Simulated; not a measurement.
## Carriers in HfO2

Wanted: the gap, valleys, effective masses and constant-relaxation-time transport of HfO2.

Main program and level: unnamed code; DFT PBEsol, scalar-relativistic, plane waves, PAW; PAW set soft_1.

## (1) Set-up

It takes space group P4_2/mnm (No. 136, tetragonal). Conventional cell: a = 4.814 Å, b = 4.814 Å, c = 3.205 Å, α = 90.00°, β = 90.00°, γ = 90.00°. Nearest to Hf lie 6 O at 2.08 Å. Nearest to O lie 3 Hf at 2.08 Å. Farther neighbours and most contacts between anions are not listed.

## (2) A first look on a coarse mesh

A coarse mesh with broad smearing shows cheaply whether there is a gap and how far the cell is from rest. The later settings follow from it.

input.yaml

```yaml
crystal:
  lattice:
    - [4.81353299, 0.0, 0.0]
    - [0.0, 4.81353299, 0.0]
    - [0.0, 0.0, 3.20541541]
  atoms:
    - { symbol: Hf, position: [0.0, 0.0, 0.0] }
    - { symbol: Hf, position: [0.5, 0.5, 0.5] }
    - { symbol: O, position: [0.19495512, 0.80504488, 0.5] }
    - { symbol: O, position: [0.30504488, 0.30504488, 0.0] }
    - { symbol: O, position: [0.69495512, 0.69495512, 0.0] }
    - { symbol: O, position: [0.80504488, 0.19495512, 0.5] }
kpoints:
  mp_grid: { grid: [4, 4, 6] }
hamiltonian:
  xc: pbesol
  pseudopotentials: { kind: paw, paw: { folder: soft_1 }, xc_functional: pbe }
scf:
  occupations: { method: gaussian, width: 0.1 }
output:
  forces: true
  stress: true
  eigenvalues: true
basis:
  ecutwfc: 600.0
```

The run is started by

```bash
$ dft run input.yaml --threads 4 --pin off --max-ram 16384MiB --backend cpu --events-out ev --progress --plain --runs-dir out
```

Numbers of over 12 decimals in the logs are rounded to 6 here.

Log:

```text
Engine: dft, aarch64-unknown-linux-gnu
Pseudopotentials: kind: paw
Pseudopotential: Hf, paw, valence charge 26, recommended cutoff 420 eV (normal), soft_1/Hf.paw
Pseudopotential: O, paw, valence charge 6, recommended cutoff 420 eV (normal), soft_1/O.paw
Functional definition: PBEsol
  exchange = pbesol_x
  correlation = pbesol_c
Crystal: 6 atoms, lattice volume = 74.270 Å³
Basis set: ecut = 600 eV, 2505 PW (Γ), exchange–correlation on 80×80×54 points (8 copies of the dense FFT grid, shifted against one another)
Bands: 46, of which v1, the nominal top of the filled ones, is band 38 counted from 1 (37 counted from 0)
Symmetry: 16 space group operations
Space group: P42/mnm (ITA 136), of the structure as read, at distance tolerance 4.2e-5 Å
k-points: 24 of 96
Non-local potential: Hf, projectors of the file, l = 0: 3, l = 1: 2, l = 2: 2, l = 3: 3
Non-local potential: O, projectors of the file, l = 0: 2, l = 1: 2, l = 2: 1
PAW form: soft (Blöchl's): semilocal exchange-correlation on the pseudo side does not see the compensation charge
PAW frozen core: Hf, regenerated for the run's functional, and the local potential with it (the file was generated under x = pbe(κ = 0.804, μ = 0.219515), c = pbe(β = 0.066725))
PAW frozen core: O, regenerated for the run's functional, and the local potential with it (the file was generated under x = pbe(κ = 0.804, μ = 0.219515), c = pbe(β = 0.066725))
PAW one-centre angular grid: Hf, 590 points (default); XC on 64 Gauss nodes
PAW one-centre angular grid: O, 110 points (default); XC on 64 Gauss nodes
Initial density: superposition of atomic densities (chi_scale 0.1, normalization cell, long waves kept (reshape's long-wave potential 0.00 eV rms))
Initial wavefunctions: pseudopotential atomic-orbital guess
Functional: x = pbesol(κ = 0.804, μ = 0.123457), c = pbesol(β = 0.046)
SCF iter   1: F=—  HF=-33453.339001 eV  |F-HF|=—  |Δ(HF+E_count)|=         —  Δρ=8.85e-2  dr2=4.76e0  ethr=3.10e-3  ⟨swp⟩=5.2  Hψ=3595  notcnv=0
preconditioner: auto → Resta (q_TF=auto, 2.739 Å⁻¹)  ε∞=4.7  [insulator: Δε(μ)=2.945 eV  Ē_g=19.043 eV  σ=0.100 eV  W_gap=1.00  n_scr=30 (ndim 8)  ℏωp=36.6 eV  f_vac=0.004  D(μ)=0.00/eV (n_scr^D=0)  ε∞_Penn≈4.7]
SCF iter   2: F=—  HF=-33452.213223 eV  |F-HF|=—  |Δ(HF+E_count)|=    1.13e0  Δρ=4.06e-2  dr2=1.17e0  ethr=3.10e-3  ⟨swp⟩=2.9  Hψ=2376  notcnv=0  defer=47
SCF iter   3: F=—  HF=-33451.886997 eV  |F-HF|=—  |Δ(HF+E_count)|=   3.26e-1  Δρ=2.18e-2  dr2=3.30e-1  ethr=1.54e-3  ⟨swp⟩=2.0  Hψ=1910  notcnv=0  defer=47
SCF iter   4: F=—  HF=-33451.786070 eV  |F-HF|=—  |Δ(HF+E_count)|=   1.01e-1  Δρ=7.79e-3  dr2=2.99e-2  ethr=4.35e-4  ⟨swp⟩=2.2  Hψ=2170  notcnv=0  defer=43
SCF iter   5: F=—  HF=-33451.805084 eV  |F-HF|=—  |Δ(HF+E_count)|=   1.90e-2  Δρ=3.76e-3  dr2=1.11e-2  ethr=3.93e-5  ⟨swp⟩=2.1  Hψ=1827  notcnv=0  defer=19
automatic band count: iteration 5 solves 45 bands in place of 46: the levels show a gap, and the empty bands left out lie too high to hold charge; the band table lists the bands solved (type scf.n_extra_bands for more)
SCF iter   6: F=—  HF=-33451.799579 eV  |F-HF|=—  |Δ(HF+E_count)|=   5.50e-3  Δρ=7.85e-4  dr2=3.94e-4  ethr=1.46e-5  ⟨swp⟩=2.0  Hψ=2012  notcnv=0  defer=19
SCF iter   7: F=—  HF=-33451.800333 eV  |F-HF|=—  |Δ(HF+E_count)|=   7.54e-4  Δρ=4.70e-4  dr2=1.30e-4  ethr=5.18e-7  ⟨swp⟩=2.0  Hψ=1967  notcnv=0  defer=19
SCF iter   8: F=—  HF=-33451.800361 eV  |F-HF|=—  |Δ(HF+E_count)|=   2.81e-5  Δρ=6.52e-5  dr2=3.32e-6  ethr=1.71e-7  ⟨swp⟩=2.0  Hψ=1965  notcnv=0  defer=19
SCF iter   9: F=—  HF=-33451.800376 eV  |F-HF|=—  |Δ(HF+E_count)|=   1.46e-5  Δρ=1.18e-5  dr2=1.11e-7  ethr=4.37e-9  ⟨swp⟩=2.7  Hψ=1926  notcnv=0  defer=19
SCF iter  10: F=-33451.800376 eV  HF=-33451.800376 eV  |F-HF|=2.12e-9  |Δ(HF+E_count)|=   8.61e-8  Δρ=1.96e-6  dr2=2.52e-9  ethr=1.32e-10  ⟨swp⟩=9.8  Hψ=4668  notcnv=0
SCF 1 converged in 10 iterations: F = -33451.800376 eV  dr2 = 2.52e-9
  greatest PAW one-centre occupation: 0.999 electrons in one spin orbital (limit 2), on the Hf atom at site 1 (counted from 0), in its partial waves of l = 0
SCF converged after 10 iterations
Free energy (F): -33451.800376 eV
Harris-Foulkes:  -33451.800376 eV  (|F-HF|=2.12e-9)
Internal energy: -33451.800376 eV  (E = F + TS)
E sigma→0 (E₀):  -33451.800376 eV
Fermi energy:    13.399391 eV
--- Per-component energies (eV) ---
  E_band       = -194.815973
  E_kinetic    = 1483.242026
  E_local      = -15443.163329  (includes V_loc(G=0)·N_el)
  E_nonlocal   = 355.382683
  E_hartree    = 7295.977019
  E_xc         = -810.525935
  E_vxc        = -870.259641  (∫ρ·V_xc dr)
  E_paw        = -15789.067726  (= ΣΔE_a)
  E_vpaw       = -311.974217  (= ΣTr[D̂ρ^β])
  E_aug_tail   = 0.000818  (compensation charges beyond the density's cutoff)
  E_ewald      = -10546.289195
  E_core_change = 2.643264  (= ΣΔE_core)
  E_smearing   = -0.000000  (= −TS)
  E_closure    = 0.000000  (closes the sum)
  Σ components = -33451.800376   (vs F -33451.800376, Δ=0.00e0)
--- Forces (eV/Å), atoms counted from 1 ---
  atom   1  Hf     0.00000000    -0.00000000     0.00000000
  atom   2  Hf     0.00000000     0.00000000     0.00000000
  atom   3  O      0.01150929    -0.01150929     0.00000000
  atom   4  O     -0.01150929    -0.01150929     0.00000000
  atom   5  O      0.01150929     0.01150929     0.00000000
  atom   6  O     -0.01150929     0.01150929     0.00000000
  max |Σ_I F_I| component: 3.47e-18 eV/Å
--- Stress (GPa, compression-positive) ---
        1.953813       0.000000       0.000000
        0.000000       1.953813       0.000000
        0.000000       0.000000       1.882932
  P = ⅓ Tr σ = 1.9302 GPa (19.302 kbar)
--- Band table (eV; the first three rows and the last of 24) ---
  k-point 0: bands = [... 34 lower, 10.7985, 11.0508, 11.0508, 11.4360, 15.3628, 15.5314, 16.6697, 17.0303, ... 3 higher]
  k-point 1: bands = [... 34 lower, 9.9154, 10.7097, 10.7097, 11.2403, 15.8941, 16.3195, 16.4860, 16.9787, ... 3 higher]
  k-point 2: bands = [... 34 lower, 9.8798, 10.3755, 10.3755, 10.5058, 16.4491, 16.7627, 17.2627, 17.2627, ... 3 higher]
  k-point 23: bands = [... 34 lower, 10.3543, 10.3543, 10.9728, 10.9728, 16.5602, 16.5602, 17.2921, 17.2921, ... 3 higher]
```

Elapsed: 4.3 s, on 4 threads of Arm Neoverse N1, shared host; peak memory 0.48 GiB; 16 s of CPU time.

Reading the cycles: dr2 is the Hartree energy of the density residual (eV), the measure of convergence; HF is the Harris–Foulkes estimate of the energy, which meets the free energy F at convergence.

A gap read on the k-mesh alone can miss the band edges.

This step gave:

```
free energy                         : -33451.8004 eV
pressure                            : 1.930 GPa
energy per atom                     : -5575.3001 eV
volume per atom                     : 12.38 Å³/atom
VBM k                               : 0, 0, 0
CBM k                               : 0, 0, 0
gap on the ground-state mesh        : 3.927 eV
direct gap on the ground-state mesh : 3.927 eV
```

The cell starts compressed (1.9 GPa), and the mesh shows a gap of 3.93 eV.

## (3) Relaxation

Band edges move by tens of meV for each per cent of volume, so cell and ions are relaxed before anything is read from the bands.

Edit input.yaml of step 2 so:

```diff
@@ -18,3 +18,3 @@
 scf:
-  occupations: { method: gaussian, width: 0.1 }
+  occupations: { method: gaussian, width: 0.02 }
 output:
@@ -25 +25,6 @@
   ecutwfc: 600.0
+relax:
+  adjacent_minimum: "off"
+  f_tol: 0.005
+  max_steps: 80
+  cell: { stress_tol: 0.05 }
```

Log:

```text
[...]
Crystal: 6 atoms, lattice volume = 74.270 Å³
Basis set: ecut = 600 eV, 2505 PW (Γ), exchange–correlation on 80×80×54 points (8 copies of the dense FFT grid, shifted against one another)
Bands: 46, of which v1, the nominal top of the filled ones, is band 38 counted from 1 (37 counted from 0)
Symmetry: 16 space group operations
[...]
k-points: 24 of 96
[...]
SCF iter   1: F=—  HF=-33453.338995 eV  |F-HF|=—  |Δ(HF+E_count)|=         —  Δρ=8.85e-2  dr2=4.76e0  ethr=3.10e-3  ⟨swp⟩=5.0  Hψ=3547  notcnv=0
[...]
SCF iter  10: F=-33451.800376 eV  HF=-33451.800376 eV  |F-HF|=2.12e-9  |Δ(HF+E_count)|=   8.79e-8  Δρ=1.97e-6  dr2=2.49e-9  ethr=1.32e-10  ⟨swp⟩=10.5  Hψ=4681  notcnv=0
SCF 1 converged in 10 iterations: F = -33451.800376 eV  dr2 = 2.49e-9
[...]
relax step   1: F+E_penalty+E_count = -33451.80037609 eV  Δ(F+E_penalty+E_count) = +0.000e0 eV  max|allowed force component| = 1.151e-2 eV/Å  Δτ_max = 0.0000 Å  P = +1.930 GPa  Ω = 74.270 Å³  (10 SCF iters, dr2 threshold 1.00e-7 eV, accepted)
Crystal: 6 atoms, lattice volume = 75.012 Å³
[...]
iter 1 solved again at ethr=2.86e-6 eV; its pass at ethr=3.10e-3 eV (dr2=2.18e-3 eV) is discarded
[...]
SCF iter   6: F=-33451.804014 eV  HF=-33451.804014 eV  |F-HF|=1.51e-7  |Δ(HF+E_count)|=   8.46e-8  Δρ=1.19e-5  dr2=1.04e-7  ethr=7.89e-10  ⟨swp⟩=3.3  Hψ=4940  notcnv=0
SCF 2 converged in 6 iterations: F = -33451.804014 eV  dr2 = 1.04e-7
relax step   2: F+E_penalty+E_count = -33451.80401430 eV  Δ(F+E_penalty+E_count) = -3.638e-3 eV  max|allowed force component| = 1.926e-2 eV/Å  Δτ_max = 0.0013 Å  P = -0.295 GPa  Ω = 75.012 Å³  energy of the carried Pulay correction = -9.285e-5 eV  (6 SCF iters, dr2 threshold 6.00e-7 eV, accepted)
Crystal: 6 atoms, lattice volume = 74.920 Å³
[...]
SCF iter   5: F=-33451.804166 eV  HF=-33451.804166 eV  |F-HF|=1.11e-8  |Δ(HF+E_count)|=   7.59e-9  Δρ=9.73e-6  dr2=5.71e-8  ethr=3.12e-10  ⟨swp⟩=4.2  Hψ=3995  notcnv=0
SCF 3 converged in 5 iterations: F = -33451.804166 eV  dr2 = 5.71e-8
relax step   3: F+E_penalty+E_count = -33451.80416597 eV  Δ(F+E_penalty+E_count) = -1.517e-4 eV  max|allowed force component| = 6.086e-4 eV/Å  Δτ_max = 0.0013 Å  P = -0.036 GPa  Ω = 74.920 Å³  energy of the carried Pulay correction = -8.149e-5 eV  (5 SCF iters, dr2 threshold 2.37e-7 eV, accepted)
[...]
relax step   4: F+E_penalty+E_count = -33451.80418379 eV  Δ(F+E_penalty+E_count) = -1.782e-5 eV  max|allowed force component| = 2.085e-3 eV/Å  Δτ_max = 0.0003 Å  P = +0.009 GPa  Ω = 74.911 Å³  energy of the carried Pulay correction = -8.030e-5 eV  (4 SCF iters, dr2 threshold 5.97e-8 eV, accepted)
[...]
SCF iter   6: F=-33451.804263 eV  HF=-33451.804263 eV  |F-HF|=7.28e-12  |Δ(HF+E_count)|=  7.06e-10  Δρ=2.50e-7  dr2=2.35e-11  ethr=1.00e-12  ⟨swp⟩=4.0  Hψ=3900  notcnv=0
SCF 5 converged in 6 iterations: F = -33451.804263 eV  dr2 = 2.35e-11
relax step   5: F+E_penalty+E_count = -33451.80426318 eV  Δ(F+E_penalty+E_count) = -7.940e-5 eV  max|allowed force component| = 2.088e-3 eV/Å  Δτ_max = 0.0000 Å  P = +0.010 GPa  Ω = 74.911 Å³  stress off target by 1.78e-2 GPa  SCF on the basis re-selected at this cell (its energy is not comparable with the rows above)  (6 SCF iters)
basis re-selected at this cell: Δ(F+E_penalty+E_count) = -7.940e-5 eV, ΔP = +0.000 GPa vs the last step (what re-selecting the basis moved, of the pressure what is left beyond the Pulay correction that the steps carried, after the strain that the cell walked since its last selection, with what the two solves' SCF thresholds leave and, on support functions, any second-order correction that the steps lacked; it is no m [...]
SCF converged after 6 iterations
Free energy (F): -33451.804263 eV
[...]
Internal energy: -33451.804263 eV  (E = F + TS)
E sigma→0 (E₀):  -33451.804263 eV
Fermi energy:    13.244777 eV
[...]
--- Forces (eV/Å), atoms counted from 1 ---
  atom   1  Hf     0.00000000     0.00000000     0.00000000
  atom   2  Hf     0.00000000    -0.00000000     0.00000000
  atom   3  O     -0.00208822     0.00208822     0.00000000
  atom   4  O      0.00208822     0.00208822     0.00000000
  atom   5  O     -0.00208822    -0.00208822     0.00000000
  atom   6  O      0.00208822    -0.00208822     0.00000000
  max |Σ_I F_I| component: 8.67e-19 eV/Å
--- Stress (GPa, compression-positive) ---
        0.017825       0.000000       0.000000
        0.000000       0.017825       0.000000
        0.000000       0.000000      -0.006955
  P = ⅓ Tr σ = 0.0096 GPa (0.096 kbar)
--- Band table (eV; the first three rows and the last of 24) ---
  k-point 0: bands = [... 34 lower, 10.6576, 10.9043, 10.9043, 11.2983, 15.1913, 15.3719, 16.4926, 16.8557, ... 4 higher]
  k-point 1: bands = [... 34 lower, 9.7802, 10.5628, 10.5628, 11.1078, 15.7212, 16.1526, 16.3100, 16.8001, ... 4 higher]
  k-point 2: bands = [... 34 lower, 9.7395, 10.2305, 10.2305, 10.3865, 16.2701, 16.5937, 17.0743, 17.0743, ... 4 higher]
  k-point 23: bands = [... 34 lower, 10.2288, 10.2288, 10.8295, 10.8295, 16.3856, 16.3856, 17.0989, 17.0989, ... 4 higher]
--- Relaxed structure (4 steps of the walk, 4 accepted, 1 SCFs on fresh bases) ---
  F+E_penalty+E_count = -33451.80426318 eV   max|allowed force component| = 2.088e-3 eV/Å   (the final SCF, on the basis selected at the relaxed cell)
  cell:  # Å, volume = 74.9109 Å³
    - [4.830655, 0, 0.0]
    - [0, 4.830655, 0.0]
    - [0.0, 0.0, 3.210207]
  atoms:
    - { symbol: Hf, position: [0, 0, 0.0] }
    - { symbol: Hf, position: [0.500000, 0.500000, 0.500000] }
    - { symbol: O, position: [0.194980, 0.805020, 0.500000] }
    - { symbol: O, position: [0.305020, 0.305020, 0.0] }
    - { symbol: O, position: [0.694980, 0.694980, 0.0] }
    - { symbol: O, position: [0.805020, 0.194980, 0.500000] }
```

Run time: 18 s. Hardware: 4 threads; peak memory 0.52 GiB.

Step by step:

| step | energy less that of the first step (eV) | largest force component (eV/Å) | pressure (GPa) | volume (Å³) |
| --- | --- | --- | --- | --- |
| 1 | 0.0000 | 0.0115 | 1.93 | 74.27 |
| 2 | -0.0036 | 0.0193 | -0.30 | 75.01 |
| 3 | -0.0038 | 0.0006 | -0.04 | 74.92 |
| 4 | -0.0038 | 0.0021 | 0.01 | 74.91 |
| 5* | -0.0039 | 0.0021 | 0.01 | 74.91 |

Relaxation steps marked * repeat the geometry before them on a plane-wave basis chosen anew for their cell, so energy and pressure can jump there.

The run keeps the 16 symmetry operations that it works with, so distortions that break them were not tested.

| conventional cell, symmetrised | before | after | change |
| --- | --- | --- | --- |
| a (Å) | 4.814 | 4.831 | +0.4 % |
| b (Å) | 4.814 | 4.831 | +0.4 % |
| c (Å) | 3.205 | 3.210 | +0.1 % |
| volume (Å³/atom) | 12.38 | 12.49 | +0.9 % |

Final coordinates:

```xyz
6
Lattice="4.8307 0.0000 0.0000 0.0000 4.8307 0.0000 0.0000 0.0000 3.2102" Properties=species:S:1:pos:R:3 pbc="T T T"
Hf    0.0000    0.0000    0.0000
Hf    2.4153    2.4153    1.6051
O     0.9419    3.8888    1.6051
O     1.4734    1.4734    0.0000
O     3.3572    3.3572    0.0000
O     3.8888    0.9419    1.6051
```

This step gave:

```yaml
free_energy: -33451.8043 eV
pressure: 0.009565 GPa
energy_per_atom: -5575.3007 eV
volume_per_atom: 12.49 Å³/atom
gap_on_the_ground_state_mesh: 3.893 eV
direct_gap_on_the_ground_state_mesh: 3.893 eV
```

The relaxation ends with a largest force component of 0.0021 eV/Å and a pressure of 0.01 GPa.

## (4) Tighter thresholds

The runs that follow take small differences, which need a base closer to rest than an ordinary relaxation gives.

input.yaml, the sections that differ from step 3:

```yaml
crystal:
  lattice:
    - [4.8306546214, 0.0, 0.0]
    - [0.0, 4.8306546214, 0.0]
    - [0.0, 0.0, 3.210206956]
  atoms:
    - { symbol: Hf, position: [0.0, 0.0, 0.0] }
    - { symbol: Hf, position: [0.5, 0.5, 0.5] }
    - { symbol: O, position: [0.1949803111, 0.8050196889, 0.5] }
    - { symbol: O, position: [0.3050196889, 0.3050196889, 0.0] }
    - { symbol: O, position: [0.6949803111, 0.6949803111, 0.0] }
    - { symbol: O, position: [0.8050196889, 0.1949803111, 0.5] }
scf:
  occupations: { method: fixed }
relax:
  adjacent_minimum: "off"
  f_tol: 0.001
  max_steps: 60
  cell: { stress_tol: 0.01 }
# kpoints, hamiltonian, output, basis: as in step 3
```

Log:

```text
[...]
Crystal: 6 atoms, lattice volume = 74.911 Å³
Basis set: ecut = 600 eV, 2505 PW (Γ), exchange–correlation on 80×80×54 points (8 copies of the dense FFT grid, shifted against one another)
Bands: 46, of which v1, the nominal top of the filled ones, is band 38 counted from 1 (37 counted from 0)
Symmetry: 16 space group operations
[...]
k-points: 24 of 96
[...]
cell:  # Å, volume = 74.9158 Å³
    - [4.830900, 0, 0.0]
    - [0, 4.830900, 0.0]
    - [0.0, 0.0, 3.210091]
  atoms:
    - { symbol: Hf, position: [0, 0, 0.0] }
    - { symbol: Hf, position: [0.5, 0.5, 0.5] }
    - { symbol: O, position: [0.194964, 0.805036, 0.5] }
    - { symbol: O, position: [0.305036, 0.305036, 0.0] }
    - { symbol: O, position: [0.694964, 0.694964, 0.0] }
    - { symbol: O, position: [0.805036, 0.194964, 0.5] }
[key lines of the parts left out:]
SCF converged after 6 iterations
Free energy (F): -33451.804264 eV
Fermi energy:    11.296964 eV
P = ⅓ Tr σ = 0.0015 GPa (0.015 kbar)
```

Wall time 14 s (4 threads); peak memory 0.51 GiB; 53 s of CPU time.

Little changed from the start: no atom moved by 0.005 Å and no cell edge by 0.1 %.

Numbers from this step:

```yaml
pressure: 0.001457 GPa
gap_on_the_ground_state_mesh: 3.894 eV
direct_gap_on_the_ground_state_mesh: 3.894 eV
```

(Continued in part 2 of 2.)

[Launcher and loader lines and one remark on files are left out of these logs.]

[Logs are printed without paths, hosts, clocks, repeated set-up lines and the standing remarks that a program may print on its own settings, such as how far it seeks lower states.]

[Hosts, paths, dates, database ids (printed as entryN), source tags and the programs' standing remarks are cut or masked in the printed files.]
